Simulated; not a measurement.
# Collinear magnetic orders of CoC4N6

Aim: find out whether CoC4N6 carries moments, and which collinear order costs least.

Main program and level: unnamed code; PBEsol with U = 3.5 eV on Co d; plane-wave spin-polarised DFT, collinear, default PAW files, self-consistent single point.

## (1) The structure

It takes space group Pnnm (No. 58, orthorhombic). The conventional cell has a = 5.975 Å, b = 7.043 Å, c = 7.404 Å, α = 90.00°, β = 90.00°, γ = 90.00°. Co has 6 N at 2.09 to 2.15 Å nearest. Nearest to C lie 2 N at 1.16 to 1.32 Å. N has 1 C at 1.16 Å and 1 Co at 2.09 Å nearest. N has 2 C at 1.32 Å and 1 Co at 2.15 Å nearest. Farther neighbours and most contacts between anions are not listed.

Structure file:

```cif
data_structure
_symmetry_space_group_name_H-M 'P 1'
_symmetry_Int_Tables_number 1
_cell_length_a 5.9748
_cell_length_b 7.0433
_cell_length_c 7.4039
_cell_angle_alpha 90.000
_cell_angle_beta 90.000
_cell_angle_gamma 90.000
_cell_volume 311.57
loop_
_atom_site_label
_atom_site_type_symbol
_atom_site_fract_x
_atom_site_fract_y
_atom_site_fract_z
_atom_site_occupancy
Co1 Co 0.00000 0.00000 0.00000 1
Co2 Co 0.50000 0.50000 0.50000 1
C3 C 0.26440 0.84810 0.65260 1
C4 C 0.73560 0.15190 0.65260 1
C5 C 0.23560 0.34810 0.84740 1
C6 C 0.76440 0.65190 0.84740 1
C7 C 0.73560 0.15190 0.34740 1
C8 C 0.26440 0.84810 0.34740 1
C9 C 0.76440 0.65190 0.15260 1
C10 C 0.23560 0.34810 0.15260 1
N11 N 0.20890 0.90470 0.79210 1
N12 N 0.79110 0.09530 0.79210 1
N13 N 0.29110 0.40470 0.70790 1
N14 N 0.70890 0.59530 0.70790 1
N15 N 0.79110 0.09530 0.20790 1
N16 N 0.20890 0.90470 0.20790 1
N17 N 0.70890 0.59530 0.29210 1
N18 N 0.29110 0.40470 0.29210 1
N19 N 0.16200 0.27250 0.00000 1
N20 N 0.83800 0.72750 0.00000 1
N21 N 0.33800 0.77250 0.50000 1
N22 N 0.66200 0.22750 0.50000 1
```

## (2) Start 1: ferro ++

The first start has every moment pointing the same way.

Contents of input.yaml:

```yaml
crystal:
  lattice:
    - [5.9748, 0.0, 0.0]
    - [0.0, 7.0433, 0.0]
    - [0.0, 0.0, 7.4039]
  atoms:
    - { symbol: Co, position: [0.0, 0.0, 0.0], spin: 3.0 }
    - { symbol: Co, position: [0.5, 0.5, 0.5], spin: 3.0 }
    - { symbol: C, position: [0.2644, 0.8481, 0.6526] }
    - { symbol: C, position: [0.7356, 0.1519, 0.6526] }
    - { symbol: C, position: [0.2356, 0.3481, 0.8474] }
    - { symbol: C, position: [0.7644, 0.6519, 0.8474] }
    - { symbol: C, position: [0.7356, 0.1519, 0.3474] }
    - { symbol: C, position: [0.2644, 0.8481, 0.3474] }
    - { symbol: C, position: [0.7644, 0.6519, 0.1526] }
    - { symbol: C, position: [0.2356, 0.3481, 0.1526] }
    - { symbol: "N", position: [0.2089, 0.9047, 0.7921] }
    - { symbol: "N", position: [0.7911, 0.0953, 0.7921] }
    - { symbol: "N", position: [0.2911, 0.4047, 0.7079] }
    - { symbol: "N", position: [0.7089, 0.5953, 0.7079] }
    - { symbol: "N", position: [0.7911, 0.0953, 0.2079] }
    - { symbol: "N", position: [0.2089, 0.9047, 0.2079] }
    - { symbol: "N", position: [0.7089, 0.5953, 0.2921] }
    - { symbol: "N", position: [0.2911, 0.4047, 0.2921] }
    - { symbol: "N", position: [0.162, 0.2725, 0.0] }
    - { symbol: "N", position: [0.838, 0.7275, 0.0] }
    - { symbol: "N", position: [0.338, 0.7725, 0.5] }
    - { symbol: "N", position: [0.662, 0.2275, 0.5] }
magnetization:
  spin_polarized: true
kpoints:
  mp_grid: { grid: [6, 6, 4] }
hamiltonian:
  xc: pbesol
  hubbard:
    sites: [{ species: Co, l: d, u_eff: 3.5 }]
    projectors: ortho-atomic
scf:
  occupations: { method: fermi_dirac, width: 0.05 }
checkpoint:
  write: ground.run
  compress: false
  write_wavefunctions: false
  write_every: 100000
```

Started as:

```sh
> dft run input.yaml --threads 16 --pin off --max-ram 30720MiB --backend cpu --events-out ev --progress --plain --runs-dir out
```

Numbers of over 12 decimals in the logs are rounded to 6 here.

Output:

```text
Engine: dft, aarch64-unknown-linux-gnu
Pseudopotentials: kind: paw
Pseudopotential: Co, paw, valence charge 17, recommended cutoff 420 eV (normal), Co.paw
Pseudopotential: C, paw, valence charge 4, recommended cutoff 420 eV (normal), C.paw
Pseudopotential: N, paw, valence charge 5, recommended cutoff 420 eV (normal), N.paw
Functional definition: PBEsol
  exchange = pbesol_x
  correlation = pbesol_c
Crystal: 22 atoms, lattice volume = 311.573 Å³
Basis set: ecut = 420 eV, 6093 PW (Γ)
Bands: 88, of which v1, the nominal top of the filled ones, is band 63 counted from 1 (62 counted from 0)
Symmetry: 8 space group operations
Space group: Pnnm (ITA 58), of the structure as read, at distance tolerance 6.8e-5 Å
Magnetic group: BNS 58.393 (UNI 491), of the structure as read, at distance tolerance 6.8e-5 Å
k-points: 48 of 144
Non-local potential: Co, projectors of the file, l = 0: 3, l = 1: 2, l = 2: 3, l = 3: 1
Non-local potential: C, projectors of the file, l = 0: 2, l = 1: 2, l = 2: 1
Non-local potential: N, projectors of the file, l = 0: 2, l = 1: 2, l = 2: 1
PAW form: soft (Blöchl's): semilocal exchange-correlation on the pseudo side does not see the compensation charge
PAW frozen core: Co, regenerated for the run's functional, and the local potential with it (the file was generated under x = pbe(κ = 0.804, μ = 0.219515), c = pbe(β = 0.066725))
PAW frozen core: C, regenerated for the run's functional, and the local potential with it (the file was generated under x = pbe(κ = 0.804, μ = 0.219515), c = pbe(β = 0.066725))
PAW frozen core: N, regenerated for the run's functional, and the local potential with it (the file was generated under x = pbe(κ = 0.804, μ = 0.219515), c = pbe(β = 0.066725))
PAW one-centre angular grid: Co, 590 points (default); XC on 64 Gauss nodes
PAW one-centre angular grid: C, 110 points (default); XC on 64 Gauss nodes
PAW one-centre angular grid: N, 110 points (default); XC on 64 Gauss nodes
Initial density: superposition of atomic densities (chi_scale 0.1, normalization cell, long waves kept (reshape's long-wave potential 0.13 eV rms))
Starting moments: Σ|m| = 6 μB on 2 of 22 sites
Initial wavefunctions: pseudopotential atomic-orbital guess
Functional: x = pbesol(κ = 0.804, μ = 0.123457), c = pbesol(β = 0.046)
SCF iter   1: F=—  HF=-16707.706715 eV  |F-HF|=—  |Δ(HF+E_count)|=         —  Δρ=1.75e-1 (↑6.31e-2 ↓1.75e-1)  dr2=1.61e2  dr2_m=1.38e1  M=3.109 μB ∫|m|=3.176 μB  β_m=0.30  ethr=3.10e-3  ⟨swp⟩=6.3  Hψ=37441  notcnv=0  defer=9
preconditioner: auto → Kerker (q_TF=auto, 2.346 Å⁻¹)  [metal: Δε(μ)=0.000 eV  Ē_g=13.985 eV  σ=0.050 eV  W_gap=0.00  n_scr=72 (ndim 8)  ℏωp=22.1 eV  f_vac=0.118  D(μ)=20.75/eV (n_scr^D=220)]
spin=Collinear: Kerker preconditioning applied to the charge; magnetization (m = ρ↑ − ρ↓) channel mixes plain (no charge-response kernel on spin).
SCF iter   2: F=—  HF=-16696.119445 eV  |F-HF|=—  |Δ(HF+E_count)|=    1.16e1  Δρ=7.64e-2 (↑4.75e-2 ↓7.64e-2)  dr2=2.81e1  dr2_m=1.79e0  M=6.000 μB ∫|m|=6.159 μB  β_m=1.00  ethr=3.10e-3  ⟨swp⟩=3.1  Hψ=18555  notcnv=0  defer=1488
SCF iter   3: F=—  HF=-16691.430729 eV  |F-HF|=—  |Δ(HF+E_count)|=    4.69e0  Δρ=3.32e-2 (↑3.21e-2 ↓3.32e-2)  dr2=1.09e1  dr2_m=1.26e-1  M=6.000 μB ∫|m|=6.178 μB  β_m=0.30  ethr=3.10e-3  ⟨swp⟩=2.1  Hψ=16473  notcnv=0  defer=1795
SCF iter   4: F=—  HF=-16689.559570 eV  |F-HF|=—  |Δ(HF+E_count)|=    1.87e0  Δρ=2.73e-2 (↑1.36e-2 ↓2.73e-2)  dr2=5.40e0  dr2_m=2.27e-1  M=5.997 μB ∫|m|=6.155 μB  β_m=0.30  ethr=3.10e-3  ⟨swp⟩=2.2  Hψ=16379  notcnv=0  defer=1797
SCF iter   5: F=—  HF=-16689.247646 eV  |F-HF|=—  |Δ(HF+E_count)|=   3.12e-1  Δρ=1.59e-2 (↑7.73e-3 ↓1.59e-2)  dr2=1.20e0  dr2_m=1.13e-1  M=6.000 μB ∫|m|=6.218 μB  β_m=1.00  ethr=3.10e-3  ⟨swp⟩=2.3  Hψ=10914  notcnv=0  defer=1797
SCF iter   6: F=—  HF=-16689.494821 eV  |F-HF|=—  |Δ(HF+E_count)|=   2.47e-1  Δρ=6.75e-3 (↑5.45e-3 ↓6.75e-3)  dr2=4.19e-1  dr2_m=4.70e-3  M=6.000 μB ∫|m|=6.196 μB  β_m=1.00  ethr=9.49e-4  ⟨swp⟩=2.0  Hψ=11889  notcnv=0  defer=1794
SCF iter   7: F=—  HF=-16689.814815 eV  |F-HF|=—  |Δ(HF+E_count)|=   3.20e-1  Δρ=4.86e-3 (↑4.62e-3 ↓4.86e-3)  dr2=1.94e-1  dr2_m=8.50e-4  M=6.000 μB ∫|m|=6.173 μB  β_m=0.30  ethr=3.33e-4  ⟨swp⟩=2.5  Hψ=13632  notcnv=0  defer=1794
Mixer restart at iter 7: flushing history
spin-set hold released at iteration 7 (site moments contracting): the magnetisation degrees of freedom join the quasi-Newton model from the next iteration; the mixer history was flushed
SCF iter   8: F=—  HF=-16689.955085 eV  |F-HF|=—  |Δ(HF+E_count)|=   1.40e-1  Δρ=2.14e-3 (↑2.01e-3 ↓2.14e-3)  dr2=6.72e-2  dr2_m=1.91e-3  M=6.000 μB ∫|m|=6.175 μB  β_m=0.54  ethr=1.54e-4  ⟨swp⟩=2.0  Hψ=12124  notcnv=0  defer=1794
SCF iter   9: F=—  HF=-16690.153472 eV  |F-HF|=—  |Δ(HF+E_count)|=   1.98e-1  Δρ=2.24e-3 (↑2.24e-3 ↓2.11e-3)  dr2=4.46e-2  dr2_m=1.95e-3  M=6.000 μB ∫|m|=6.158 μB  β_m=0.62  ethr=5.33e-5  ⟨swp⟩=2.0  Hψ=11888  notcnv=0  defer=1794
[...]
SCF iter  33: F=-16690.227282 eV  HF=-16690.227282 eV  |F-HF|=7.74e-8  |Δ(HF+E_count)|=   4.88e-6  Δρ=3.93e-6 (↑1.09e-6 ↓3.93e-6)  dr2=2.50e-8  dr2_m=1.08e-8  M=6.000 μB ∫|m|=6.133 μB  ethr=7.94e-11  ⟨swp⟩=1.5  Hψ=26196  notcnv=0
SCF 1 converged in 33 iterations: F = -16690.227282 eV  dr2 = 2.50e-8
  greatest PAW one-centre occupation: 1.003 electrons in one spin orbital (limit 2), on the Co atom at site 1 (counted from 0), in its partial waves of l = 1
Initial density: read from a saved state, or passed on in memory by an earlier SCF of this step, an earlier step, the calling program or the single point that the run made first
Starting moments: Σ|m| = 6 μB on 2 of 22 sites; this step starts from the density that it was given
Initial wavefunctions: those read from a saved state, or passed on in memory by an earlier step or the calling program
iter 1 solved again at ethr=1.99e-11 eV; its pass at ethr=7.94e-7 eV (dr2=2.51e-8 eV) is discarded
SCF iter   1: F=—  HF=-16690.227282 eV  |F-HF|=—  |Δ(HF+E_count)|=         —  Δρ=3.94e-6 (↑1.09e-6 ↓3.94e-6)  dr2=2.50e-8  dr2_m=1.08e-8  M=6.000 μB ∫|m|=6.133 μB  ethr=1.99e-11  ⟨swp⟩=1.0  Hψ=44708  notcnv=0
preconditioner: auto → Resta (q_TF=auto, 2.346 Å⁻¹)  ε∞=3.8  [insulator: Δε(μ)=2.564 eV  Ē_g=13.208 eV  σ=0.050 eV  W_gap=1.00  n_scr=72 (ndim 8)  ℏωp=22.1 eV  f_vac=0.213  D(μ)=0.00/eV (n_scr^D=0)  ε∞_Penn≈3.8]
spin=Collinear: Resta preconditioning applied to the charge; magnetization (m = ρ↑ − ρ↓) channel mixes plain (no charge-response kernel on spin).
SCF iter   2: F=—  HF=-16690.227283 eV  |F-HF|=—  |Δ(HF+E_count)|=   5.08e-7  Δρ=1.52e-5 (↑1.14e-5 ↓1.52e-5)  dr2=1.16e-6  dr2_m=5.11e-8  M=6.000 μB ∫|m|=6.133 μB  ethr=7.94e-7  ⟨swp⟩=1.0  Hψ=22765  notcnv=0
SCF iter   3: F=-16690.227283 eV  HF=-16690.227283 eV  |F-HF|=3.84e-9  |Δ(HF+E_count)|=   4.77e-7  Δρ=1.18e-6 (↑8.87e-7 ↓1.18e-6)  dr2=8.38e-9  dr2_m=9.74e-10  M=6.000 μB ∫|m|=6.133 μB  ethr=7.94e-11  ⟨swp⟩=2.0  Hψ=20670  notcnv=0
an SCF along what the orbitals of the run's state read of its open shells (or to have them read: on a GPU, or by another smearing), with the run's symmetry operations kept, reached no lower state that the run goes on to. This is no proof of a minimum
Symmetry: 4 space group operations
k-points: 60 of 144
iter 1 solved again at ethr=1.99e-11 eV; its pass at ethr=7.94e-7 eV (dr2=2.51e-8 eV) is discarded
SCF iter   1: F=—  HF=-16690.227282 eV  |F-HF|=—  |Δ(HF+E_count)|=         —  Δρ=3.94e-6 (↑1.09e-6 ↓3.94e-6)  dr2=2.50e-8  dr2_m=1.08e-8  M=6.000 μB ∫|m|=6.133 μB  ethr=1.99e-11  ⟨swp⟩=1.0  Hψ=55880  notcnv=0
spin=Collinear: Resta preconditioning applied to the charge; magnetization (m = ρ↑ − ρ↓) channel mixes plain (no charge-response kernel on spin).
SCF iter   2: F=—  HF=-16690.227284 eV  |F-HF|=—  |Δ(HF+E_count)|=   1.69e-6  Δρ=2.50e-5 (↑2.07e-5 ↓2.50e-5)  dr2=6.96e-6  dr2_m=7.76e-8  M=6.000 μB ∫|m|=6.133 μB  ethr=7.94e-7  ⟨swp⟩=1.0  Hψ=28463  notcnv=0
SCF iter   3: F=—  HF=-16690.227283 eV  |F-HF|=—  |Δ(HF+E_count)|=   7.45e-7  Δρ=3.49e-6 (↑2.72e-6 ↓3.49e-6)  dr2=1.02e-7  dr2_m=2.70e-9  M=6.000 μB ∫|m|=6.133 μB  ethr=6.13e-9  ⟨swp⟩=1.0  Hψ=21600  notcnv=0
SCF iter   4: F=-16690.227283 eV  HF=-16690.227283 eV  |F-HF|=1.09e-9  |Δ(HF+E_count)|=   7.87e-8  Δρ=3.88e-7 (↑3.88e-7 ↓3.55e-7)  dr2=1.10e-9  dr2_m=3.08e-11  M=6.000 μB ∫|m|=6.133 μB  ethr=7.94e-11  ⟨swp⟩=1.0  Hψ=28222  notcnv=0
an SCF along what the orbitals of the run's state read of its open shells (or to have them read: on a GPU, or by another smearing), with 4 of the crystal's symmetry operations given up (60 k-points in place of 48), reached no lower state that the run goes on to. This is no proof of a minimum
SCF converged after 33 iterations
Magnetization: 6.0000 μB (66.0000 up, 60.0000 down)
Absolute magnetization: 6.1324 μB (∫|ρ↑−ρ↓|, with the PAW one-centre terms)
Spin contamination: 0.0171 ħ² per cell (⟨S²⟩ above its minimum at these occupations)
Per-site moments (μB) at R_I (Å): [(2.563949, 0.863076), (2.563949, 0.863076), (0.00180482, 0.476727), (0.00180482, 0.476727), (0.00180482, 0.476727), (0.00180482, 0.476727), (0.00180482, 0.476727), (0.00180482, 0.476727), (0.00180482, 0.476727), (0.00180482, 0.476727), (0.022365, 0.476727), (0.022365, 0.476727), (0.022365, 0.476727), (0.022365, 0.476727), (0.022365, 0.476727), (0.022365, 0.476727), (0.022365, 0.476727), (0.022365, 0.476727), (0.022918, 0.546221), (0.022918, 0.546221), (0.022918, 0.546221), (0.022918, 0.546221)]
Free energy (F): -16690.227282 eV
Harris-Foulkes:  -16690.227282 eV  (|F-HF|=7.74e-8)
Internal energy: -16690.227282 eV  (E = F + TS)
E sigma→0 (E₀):  -16690.227282 eV
Fermi energy:    2.883166 eV
--- Per-component energies (eV) ---
  E_band       = -1629.485861
  E_kinetic    = 3141.653103
  E_local      = -16121.667771  (includes V_loc(G=0)·N_el)
  E_nonlocal   = 1717.065946
  E_hartree    = 6331.150653
  E_xc         = -1371.775680
  E_vxc        = -1741.438580  (∫ρ·V_xc dr)
  E_hubbard    = 1.421429  (on-site DFT+U / exact-exchange correction)
  E_vhub       = -22.632439  (the Hubbard potential's part of the band-sum identity)
  E_paw        = -5206.613001  (= ΣΔE_a)
  E_vpaw       = -1264.768222  (= ΣTr[D̂ρ^β])
  E_aug_tail   = 0.001350  (compensation charges beyond the density's cutoff)
  E_ewald      = -5182.346139
  E_core_change = 0.882828  (= ΣΔE_core)
  E_smearing   = -0.000000  (= −TS)
  E_closure    = 0.000000  (closes the sum)
  Σ components = -16690.227282   (vs F -16690.227282, Δ=0.00e0)
Occupation matrices written to <dir>
```

Wall time 3.4 min (16 threads of Arm Neoverse V1, shared host); peak memory 8.8 GiB; 49 min of CPU time.

Site moment by atom:

| atom | site moment (μB) |
| --- | --- |
| Co1 | 2.56 |
| Co2 | 2.56 |
| C3 | 0.00 |
| C4 | 0.00 |
| C5 | 0.00 |
| C6 | 0.00 |
| C7 | 0.00 |
| C8 | 0.00 |
| C9 | 0.00 |
| C10 | 0.00 |
| N11 | 0.02 |
| N12 | 0.02 |
| N13 | 0.02 |
| N14 | 0.02 |
| N15 | 0.02 |
| N16 | 0.02 |
| N17 | 0.02 |
| N18 | 0.02 |
| N19 | 0.02 |
| N20 | 0.02 |
| N21 | 0.02 |
| N22 | 0.02 |

The run ends ferromagnetic, with moments up to 2.56 μB.

## (3) Run 2 (antiferro +−)

Opposed moments come next; the k mesh has the same density, so that energies compare.

The shells start from the occupation matrices of the lowest run so far, in the hope that the orders share one orbital state.

Edit input.yaml of step 2 so:

```diff
@@ -7,3 +7,3 @@
     - { symbol: Co, position: [0.0, 0.0, 0.0], spin: 3.0 }
-    - { symbol: Co, position: [0.5, 0.5, 0.5], spin: 3.0 }
+    - { symbol: Co, position: [0.5, 0.5, 0.5], spin: -3.0 }
     - { symbol: C, position: [0.2644, 0.8481, 0.6526] }
@@ -35,3 +35,34 @@
   hubbard:
-    sites: [{ species: Co, l: d, u_eff: 3.5 }]
+    occupation_matrices:
+      a0_more:
+        matrix:
+          - [0.9853, 0.0, 0.0, -0.0021, -0.0001]
+          - [0.0, 0.9931, 0.0002, 0.0, 0.0]
+          - [0.0, 0.0002, 0.9895, 0.0, 0.0]
+          - [-0.0021, 0.0, 0.0, 0.9949, 0.0014]
+          - [-0.0001, 0.0, 0.0, 0.0014, 0.9917]
+      a0_less:
+        matrix:
+          - [0.5195, 0.0, 0.0, -0.0102, 0.4127]
+          - [0.0, 0.4034, 0.3754, 0.0, 0.0]
+          - [0.0, 0.3754, 0.7356, 0.0, 0.0]
+          - [-0.0102, 0.0, 0.0, 0.0753, -0.0788]
+          - [0.4127, 0.0, 0.0, -0.0788, 0.5905]
+      a1_more:
+        matrix:
+          - [0.9853, 0.0, 0.0, -0.0021, 0.0001]
+          - [0.0, 0.9931, -0.0002, 0.0, 0.0]
+          - [0.0, -0.0002, 0.9895, 0.0, 0.0]
+          - [-0.0021, 0.0, 0.0, 0.9949, -0.0014]
+          - [0.0001, 0.0, 0.0, -0.0014, 0.9917]
+      a1_less:
+        matrix:
+          - [0.5195, 0.0, 0.0, -0.0102, -0.4127]
+          - [0.0, 0.4034, -0.3754, 0.0, 0.0]
+          - [0.0, -0.3754, 0.7356, 0.0, 0.0]
+          - [-0.0102, 0.0, 0.0, 0.0753, 0.0788]
+          - [-0.4127, 0.0, 0.0, 0.0788, 0.5905]
+    sites:
+      - { site: 0, l: d, u_eff: 3.5, starting_ns: [{ spin: up, occupation_matrix: a0_more }, { spin: down, occupation_matrix: a0_less }] }
+      - { site: 1, l: d, u_eff: 3.5, starting_ns: [{ spin: up, occupation_matrix: a1_less }, { spin: down, occupation_matrix: a1_more }] }
     projectors: ortho-atomic
@@ -39,2 +70,3 @@
   occupations: { method: fermi_dirac, width: 0.05 }
+  lower_state_search: "off"
 checkpoint:
```

Output:

```text
[...]
Crystal: 22 atoms, lattice volume = 311.573 Å³
Basis set: ecut = 420 eV, 6093 PW (Γ)
Bands: 88, of which v1, the nominal top of the filled ones, is band 63 counted from 1 (62 counted from 0)
[... 1 set-up line as in the run before ...]
[...]
k-points: 60 of 144
[...]
Starting moments: Σ|m| = 6 μB on 2 of 22 sites
Starting magnetic order: altermagnet, d-wave, planar spin-momentum locking; spin-degenerate planes through Γ normal to [0 1 0], [1 0 0] of the run's lattice
[...]
SCF iter   1: F=—  HF=-16707.664509 eV  |F-HF|=—  |Δ(HF+E_count)|=         —  Δρ=9.55e-2 (↑9.55e-2 ↓9.55e-2)  dr2=9.80e1  dr2_m=4.48e0  M=-0.000 μB ∫|m|=4.189 μB  β_m=0.30  ethr=3.10e-3  ⟨swp⟩=6.0  Hψ=48590  notcnv=0  defer=7
[...]
SCF iter  16: F=-16690.219118 eV  HF=-16690.219118 eV  |F-HF|=6.64e-8  |Δ(HF+E_count)|=   6.67e-7  Δρ=2.51e-6 (↑2.51e-6 ↓2.47e-6)  dr2=2.56e-8  dr2_m=7.03e-9  M=0.000 μB ∫|m|=5.917 μB  ethr=7.94e-11  ⟨swp⟩=3.0  Hψ=23790  notcnv=0
SCF 1 converged in 16 iterations: F = -16690.219118 eV  dr2 = 2.56e-8
[...]
SCF converged after 16 iterations
Magnetization: 0.0000 μB (63.0000 up, 63.0000 down)
Absolute magnetization: 5.9167 μB (∫|ρ↑−ρ↓|, with the PAW one-centre terms)
[...]
Per-site moments (μB) at R_I (Å): [(2.561570, 0.863076), (-2.561568, 0.863076), (0.00313025, 0.476727), (0.00313025, 0.476727), (-0.00313029, 0.476727), (-0.00313029, 0.476727), (0.00313025, 0.476727), (0.00313025, 0.476727), (-0.00313029, 0.476727), (-0.00313029, 0.476727), (0.010889, 0.476727), (0.010889, 0.476727), (-0.010889, 0.476727), (-0.010889, 0.476727), (0.010889, 0.476727), (0.010889, 0.476727), (-0.010889, 0.476727), (-0.010889, 0.476727), (0.015592, 0.546221), (0.015592, 0.546221), (-0.015593, 0.546221), (-0.015593, 0.546221)]
Free energy (F): -16690.219118 eV
[...]
Internal energy: -16690.219118 eV  (E = F + TS)
E sigma→0 (E₀):  -16690.219118 eV
Fermi energy:    2.918446 eV
[...]
--- Specified on-site occupations, and those of the state reported ---
  electrons in the specified blocks: 14.5576 specified, 14.5560 found
  site 1 (l=d) ↑: largest change of an orbital's occupation 0.0061; electrons 2.3243 specified, 2.3245 found; spectral distance 0.0029
  site 0 (l=d) ↓: largest change of an orbital's occupation 0.0061; electrons 2.3243 specified, 2.3245 found; spectral distance 0.0029
[...]
Occupation matrices written to <dir>
```

Wall time 35 s (16 threads); peak memory 4.5 GiB; 8.2 min of CPU time.

Site moment by atom:

| atom | site moment (μB) |
| --- | --- |
| Co1 | 2.56 |
| Co2 | -2.56 |
| C3 | 0.00 |
| C4 | 0.00 |
| C5 | 0.00 |
| C6 | 0.00 |
| C7 | 0.00 |
| C8 | 0.00 |
| C9 | 0.00 |
| C10 | 0.00 |
| N11 | 0.01 |
| N12 | 0.01 |
| N13 | -0.01 |
| N14 | -0.01 |
| N15 | 0.01 |
| N16 | 0.01 |
| N17 | -0.01 |
| N18 | -0.01 |
| N19 | 0.02 |
| N20 | 0.02 |
| N21 | -0.02 |
| N22 | -0.02 |

The run ends antiferromagnetic, with moments up to 2.56 μB, 0.371 meV an atom above the first run in free energy.

## (4) The states side by side

Lowest of the starts tried; no proof of the ground state. Ranking, by row:

| typed order | final state | order kept | energy over the lowest (meV an atom) | energy (meV a magnetic atom) | largest moment (μB) | net moment (μB a cell) | atoms |
| --- | --- | --- | --- | --- | --- | --- | --- |
| ferro ++ | ferromagnetic | yes | 0 | 0 | 2.564 | 6 | 22 |
| antiferro +- | antiferromagnetic | yes | 0.371 | 4.082 | 2.562 | 0 | 22 |

## (5) Summary of results

```yaml
lowest_state_found: ferromagnetic (typed ferro ++)
largest_site_moment_in_that_state: 2.56 μB
net_moment_a_cell_in_that_state: 6 μB
next_state: antiferromagnetic, 4.08 meV a magnetic atom higher
```

In words: Of the runs that finished, the ferromagnetic state from the start «ferro ++» lies lowest, with moments up to 2.56 μB, 4.1 meV a magnetic atom below the next, an antiferromagnetic state. The moments on Co change by no more than 1 % between the orders, so they keep their size.

**Limits.** Only 2 distinct collinear end states were compared; further patterns, canted and longer-period orders are not in the ranking. The cell is a database entry; whether it is the phase that this substance takes at low temperature was not checked, so the results belong to this structure alone.

[Logs and program files are shortened in this print: banners, set-up blocks, solver, clock and traceback lines can be left out without a mark of their own.]

[Logs are printed without paths, hosts, clocks, repeated set-up lines and the standing remarks that a program may print on its own settings, such as how far it seeks lower states.]

[Hosts, paths, dates, database ids (printed as entryN), source tags and the programs' standing remarks are cut or masked in the printed files.]

[Where a cell is said to come from a database of computed structures, the database is the Materials Project.]
